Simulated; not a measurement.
# The interstitial Li_i (void) in Al2O3 (R-3c) at charge +1, part 2 of 2

Wanted: the geometry of Li_i (void) at charge +1 in Al2O3 (R-3c), and the states that it brings. We take a cell of 80 host atoms with 1 Li put in.

Plane-wave PAW DFT, PBEsol; relaxation and single points of a defect supercell at fixed charge in a uniform background.

So far: Starting point; Relaxation, PBEsol.

### Step 3. Single point on the relaxed structure

Level of this step: plane-wave PAW DFT, PBEsol; single point of a charged defect supercell on the structure relaxed with PBEsol; PAW set soft_1.

Defect states can disperse in a cell of this size, so the energy is taken again at a 2×2×2 shifted mesh, on the relaxed structure. This run also reports how far each state near the gap is spread.

The sampling is now a 2×2×2 shifted mesh.

Contents of qp1.point/input.yaml:

```yaml
crystal:
  checkpoint: "../qp1.relax.run"
  host: checkpoint
total_charge: 1
basis:
  ecutwfc: 420
  xc_grid: 2
hamiltonian:
  xc: pbesol
  pseudopotentials: { kind: paw, paw: { folder: soft_1 }, xc_functional: pbe }
kpoints:
  mp_grid: { grid: [2, 2, 2], shift: [0.5, 0.5, 0.5] }
scf:
  occupations: { method: fermi_dirac, width: 0.01 }
  max_iter: 80
output:
  forces: true
  eigenvalues: true
  charged_corrections:
    epsilon: [3.29, 3.29, 3.26]
    static_epsilon: [9.66, 9.66, 11.75]
    defect_position: [0.494839, 0.495925, 0.009237]
  eigenstates: { localisation: true }
  populations: true
  band_densities: [{ bands: [v1, v1] }, { bands: [c1, c1] }]
  write_density: true
  write_potential: true
  volumetric_format: npy
  elf: true
checkpoint:
  read: "../qp1.relax.run"
  write: "../qp1.point.run"
  compress: false
  write_wavefunctions: false
  write_every: 100000
```

The run is started by

```
$ dft run input.yaml --threads 4 --pin off --max-ram 7536MiB --backend cpu --events-out ev --progress --plain --runs-dir out
```

Numbers of over 12 decimals in the logs are rounded to 6 here.

Log:

```text
[...]
crystal.checkpoint: the structure is that of <dir>, a `relax` run, at its step 5: its result, under pbesol at a charge of 1 e; 81 atoms read, 0 with a starting moment; crystal.structure_sha256 for this input is
[...]
Crystal: 81 atoms, lattice volume = 684.717 Å³
Basis set: ecut = 420 eV, 13355 PW (Γ), exchange–correlation on 144×144×144 points (8 copies of the dense FFT grid, shifted against one another)
Bands: 274, of which v1, the nominal top of the filled ones, is band 193 counted from 1 (192 counted from 0)
Symmetry: 1 space group operations
[...]
k-points: 4 of 8 (time reversal used)
[...]
iter 1 solved again at ethr=1.81e-7 eV; its pass at ethr=3.10e-3 eV (dr2=6.98e-4 eV) is discarded
[...]
SCF iter   6: F=-44044.818489 eV  HF=-44044.818489 eV  |F-HF|=1.59e-9  |Δ(HF+E_count)|=   2.97e-8  Δρ=1.15e-6  dr2=6.90e-9  ethr=2.59e-11  ⟨swp⟩=7.2  Hψ=5237  notcnv=0
SCF 1 converged in 6 iterations: F = -44044.818489 eV  dr2 = 6.90e-9
[...]
SCF converged after 6 iterations
Free energy (F): -44044.818489 eV
[...]
Internal energy: -44044.818489 eV  (E = F + TS)
E sigma→0 (E₀):  -44044.818489 eV
Fermi energy:    10.728726 eV
[...]
--- Forces (eV/Å), atoms counted from 1 ---
  atom   1  Al     0.00011207    -0.00225931     0.00428056
  atom   2  Al    -0.00062004    -0.00006214    -0.00530066
  [... 7 atoms left out ...]
  atom  10  O     -0.00924561     0.00349313    -0.00363083
  [... 1 atom left out ...]
  atom  12  Al    -0.00072471    -0.00034336    -0.00606505
  [... 15 atoms left out ...]
  atom  28  O     -0.00142005     0.01052009     0.00405963
  [... 7 atoms left out ...]
  atom  36  O      0.00762541     0.00636539    -0.00327754
  [... 10 atoms left out ...]
  atom  47  O     -0.00793105    -0.00633359     0.00320199
  [... 11 atoms left out ...]
  atom  59  O      0.00207102    -0.01069307    -0.00373491
  [... 3 atoms left out ...]
  atom  63  Al     0.00002535    -0.00054302     0.00607728
  [... 11 atoms left out ...]
  atom  75  O      0.00944662    -0.00369939     0.00430108
  [... 5 atoms left out ...]
  atom  81  Li     0.00065931     0.00130564     0.00010893
  max |Σ_I F_I| component: 6.40e-7 eV/Å
[...]
F Makov-Payne    = n/a  (the rows are of the electrons' constant alone; dft place-levels tells what screens the charge)
[...]
--- Band table (eV) ---
[...]
[... further k-points left out ...]
--- Löwdin populations: 81 sites ---
  site symbol       q [e]
     0     Al      1.7509
     1     Al      1.7360
  [... 7 atoms left out ...]
     9      O      6.7896
  [... 1 atom left out ...]
    11     Al      1.8301
  [... 15 atoms left out ...]
    27      O      6.7896
  [... 7 atoms left out ...]
    35      O      6.7895
  [... 10 atoms left out ...]
    46      O      6.7896
  [... 11 atoms left out ...]
    58      O      6.7895
  [... 3 atoms left out ...]
    62     Al      1.8301
  [... 11 atoms left out ...]
    74      O      6.7895
  [... 5 atoms left out ...]
    80     Li      2.1019
  spilling = 0.007899 (of n_electrons = 386.000000)
--- Band densities, each state counted as filled ---
  window                                       electrons  max residual (eV)  cut levels
  bands: [v1, v1]                               2.000000             2.0e-9           1
  bands: [c1, c1]                               2.000000             2.7e-4           0
```

It took 79 s on 4 threads of Arm Neoverse V1, shared host; peak memory 3.6 GiB; 5 min of CPU time.

The column dr2 measures how far the density is from self-consistency, as an energy; F and HF (Harris–Foulkes) agree once it is small.

Under PBEsol at a 2×2×2 shifted mesh the largest force component on this structure is 0.01 eV/Å.

States next to the filling edge at the first k-point, on the run's own zero (eigenstates.tsv). The participation number counts the atoms that a state is spread over, of 81; bands count from 0.

| spin | band | energy (eV) | occupation | participation | largest share on | share |
| --- | --- | --- | --- | --- | --- | --- |
| both | 187 | 7.313 | 2.00 | 38.5 | O29 | 0.06 |
| both | 188 | 7.315 | 2.00 | 39.1 | O18 | 0.04 |
| both | 189 | 7.349 | 2.00 | 38.8 | O38 | 0.07 |
| both | 190 | 7.349 | 2.00 | 38.8 | O30 | 0.07 |
| both | 191 | 7.522 | 2.00 | 50.5 | O37 | 0.03 |
| both | 192 | 7.522 | 2.00 | 50.5 | O29 | 0.03 |
| both | 193 | 13.928 | 0.00 | 80.1 | O6 | 0.01 |
| both | 194 | 15.378 | 0.00 | 79.8 | O15 | 0.02 |
| both | 195 | 16.256 | 0.00 | 53.7 | Li81 | 0.04 |
| both | 196 | 16.498 | 0.00 | 60.8 | Al4 | 0.02 |
| both | 197 | 16.643 | 0.00 | 66.7 | Al44 | 0.03 |

Under PBEsol at the first k-point of a 2×2×2 shifted mesh, the highest filled state is spread over 50 of 81 atoms, and the lowest empty one, 6.41 eV above it, is spread over 80 of 81 atoms.

Valence electrons by atom (Löwdin), nearest atoms first, with the excess over far atoms of the same element, which can also hold differences between inequivalent host sites (the log counts sites from 0):

| atom | distance from the centre (Å) | electrons | excess |
| --- | --- | --- | --- |
| Li81 | 0.08 | 2.102 | - |
| O10 | 1.89 | 6.790 | 0.020 |
| O47 | 1.89 | 6.790 | 0.020 |
| O28 | 1.94 | 6.790 | 0.020 |
| O59 | 1.95 | 6.790 | 0.020 |
| O36 | 2.00 | 6.790 | 0.020 |
| O75 | 2.00 | 6.790 | 0.020 |
| Al63 | 2.15 | 1.830 | 0.095 |

Smooth density of the highest filled band in the ac plane at fractional y = 0.496, through the centre, with atoms of O and Li within 0.45 Å of it.

Ten steps, logarithmic in the rise over the least value, from '0' (0.00 × 1e-2 Å⁻³) to '9' (4.81 × 1e-2 Å⁻³), each cell a mean:
```
00124420000000000234311001100
10025764310001100136774200112
32113788631011110024798520023
33201357752001121001367631012
12210012431000011100013320000
00100000010000001000000000000
00001221000011000002321000111
21002566310012210014675210123
32102589852001221013699741013
22200358984200121001468974101
01110112465310000100123664200
00122100023210000121000133200
00124421101100000134311011100
10025775320011100136775310111
21013799742001210014899630022
32101368853001121002478741012
11100013542000011100124431000
00000000110000000000001110000
00000121000011000001210000121
21001455210012210003564210123
33101478752001221002588741123
33200257975200111101367874112
11100013465310000000112564200
00011100023210000111000123200
```
Columns run along a (10.3 Å), rows up along c (10.3 Å). Atoms in or near the plane, at fractional coordinates: O at (0.29, 0.12), O at (0.28, 0.62), O at (0.22, 0.37), O at (0.22, 0.87), O at (0.78, 0.12), O at (0.78, 0.63), O at (0.72, 0.38), O at (0.72, 0.88), Li at (0.50, 0.00).

Smooth density of the lowest empty band in the ac plane at fractional y = 0.496, through the centre, with atoms of O and Li within 0.45 Å of it.

Ten steps, logarithmic in the rise over the least value, from '0' (0.04 × 1e-2 Å⁻³) to '9' (2.59 × 1e-2 Å⁻³), each cell a mean:
```
55421323555553131102324555565
55423786355555321105885355555
44431799625555433323898435444
33443278723555433443478514544
33344433302455433345433203554
44334444333445544344454433444
44442113454433455531123554333
34552266434432345541576344432
44454279852443344553599833444
55555348972244455555369961455
66655543662245556555535651455
66654444322455555544444333556
65531323455566555422323555666
55531786355555554414875355566
54441699735554444432798435445
33444268734554433443378514544
43345433412455433344423203454
44444554433344544444444333344
44543123454433455542123444333
34553056434432245541476334432
33454179852332244553489832443
55555448973122245555369961344
55555543663011134566534751345
55554454322222422444554323455
```
Columns run along a (10.3 Å), rows up along c (10.3 Å). Atoms in or near the plane, at fractional coordinates: O at (0.29, 0.12), O at (0.28, 0.62), O at (0.22, 0.37), O at (0.22, 0.87), O at (0.78, 0.12), O at (0.78, 0.63), O at (0.72, 0.38), O at (0.72, 0.88), Li at (0.50, 0.00).

ELF in the ac plane at fractional y = 0.496, through the centre, with atoms of O and Li within 0.45 Å of it. It is the smooth field of the valence electrons, not physical close to the nuclei.

Ten even steps from '_' (0.02) to '@' (0.90), each cell a mean:
```
____..++%%%%##==::::--::..__==##::..##%%%%**==::::::..____
..____==%%%%%%%%##--____::::..____..**@@%%%%%%**::____..::
==..__..**%%**##@@%%::__--**++::____--%%%%**%%@@**..__--++
**==..__::##%%##%%%%==..::++##++::____==##%%%%%%**::__--**
++==::____::++####**--....::==++--..____--++####==..__..--
..::..____....::--::..__......::::..__......::::..__......
--..____::++**==::______::==--::..__..--****==::____..====
**==....==%%%%%%##==..__::++##++::..::**%%%%%%##::__..==**
####--..==%%%%**##%%==____--**##++....##@@##**%%##::__..++
--==::__..**%%##**%%##--____::====..__--%%%%####%%**..__..
__....____::++##%%@@%%++..____....____..--++%%%%@@##--____
____..--++==::::++##%%++..________::==++--::--**%%##--____
____..++%%%%##==::::--::..________::##%%%%**==::::::..____
..____--%%@@%%%%##==____..::..____..**%%%%%%%%**::____..::
==..__..**%%####@@%%--__..++++--..__::##%%**##@@##..__--++
**==..__::**%%%%%%%%++....==**++--____--##%%%%%%##--__::**
++++::____::++##%%##--....::==++==..____--**####++::__..--
..::::____....::----..__..::..::::..____....::--::____....
--....__..==++==::..____::====::..__..--++**==::____..--==
**==....--##%%%%##==..__::++##**--....**%%%%%%##--__..--**
####--__--%%@@####%%++..__--**##**::..**@@%%**%%##--__..==
--==::__..**%%%%**%%%%--____::====::__::##%%####%%**..__..
__....____..==##%%%%@@++__::--__........::++%%%%@@%%==____
____..--++==::::++##%%++..--@@**__::==++==::--**%%##==..__
```
Columns run along a (10.3 Å), rows up along c (10.3 Å). Atoms in or near the plane, at fractional coordinates: O at (0.29, 0.12), O at (0.28, 0.62), O at (0.22, 0.37), O at (0.22, 0.87), O at (0.78, 0.12), O at (0.78, 0.63), O at (0.72, 0.38), O at (0.72, 0.88), Li at (0.50, 0.00).

From the caveats of place-levels on the PBEsol run of this state at a 2×2×2 shifted mesh, each cut to its opening words:

- charge +1: it parts from the run at its places by a charge that spreads by about 3.8 Å along one vector (1.4 Å or more is wide), by its potential at epsilon [3.29, 3.29, [...]
- charge +1: its displacements don't fall off away from the defect: farther atoms stand 0.017 Å off the host's places

### Step 4. Summary of results

* charge: +1
* total moment: none, the run has no spin polarisation
* energy gained in the first finished relaxation of this state as set up: 3.43 eV, from the start as set up
* largest displacement from the places given at the start: 0.22 Å
* neighbours of Li81: O 1.94, O 1.94, O 1.94, O 1.94, O 1.94, O 1.94 Å
* highest filled state at the first k-point: spread over 50 of 81 atoms
* lowest empty state at the first k-point: 6.41 eV above it, spread over 80 of 81 atoms

At charge +1 the cell relaxes by 3.43 eV from its start (a figure that depends in part on that start) in its first finished relaxation; after the last one (PBEsol) atoms stand up to 0.22 Å from the places given at the start; at the first k-point the highest filled state is spread over 50 of 81 atoms and the lowest empty one lies 6.41 eV above it. place-levels (PBEsol) holds charge +1 at 0 μB, and puts (+1/0) at 6.06 eV (with band filling) above the valence top, with a gap of 6.04 eV. The energy fell by 3.426 eV from the randomly displaced start; against the sites as typed, Al12 ends farthest off, by 0.22 Å, once the mean shift is taken out. Against a neutral run at the same places, place-levels reads the difference in charge as wide (3.81 Å where it is widest against the cell, wide from 1.36 Å); the carrier so read can be that of either run. What this leaves open: PBEsol makes the gap too small and tends to spread out bound carriers.

[Logs are printed without paths, hosts, clocks, repeated set-up lines and the standing remarks that a program may print on its own settings, such as how far it seeks lower states.]

[Hosts, paths, dates, database ids (printed as entryN), source tags and the programs' standing remarks are cut or masked in the printed files.]

[A defect's name tells the site on which it was built; relaxed atoms can leave that site.]

[For some hosts the program warned that the k-mesh of the response run may be too coarse for force constants and the static dielectric constant; such warnings are not shown here.]
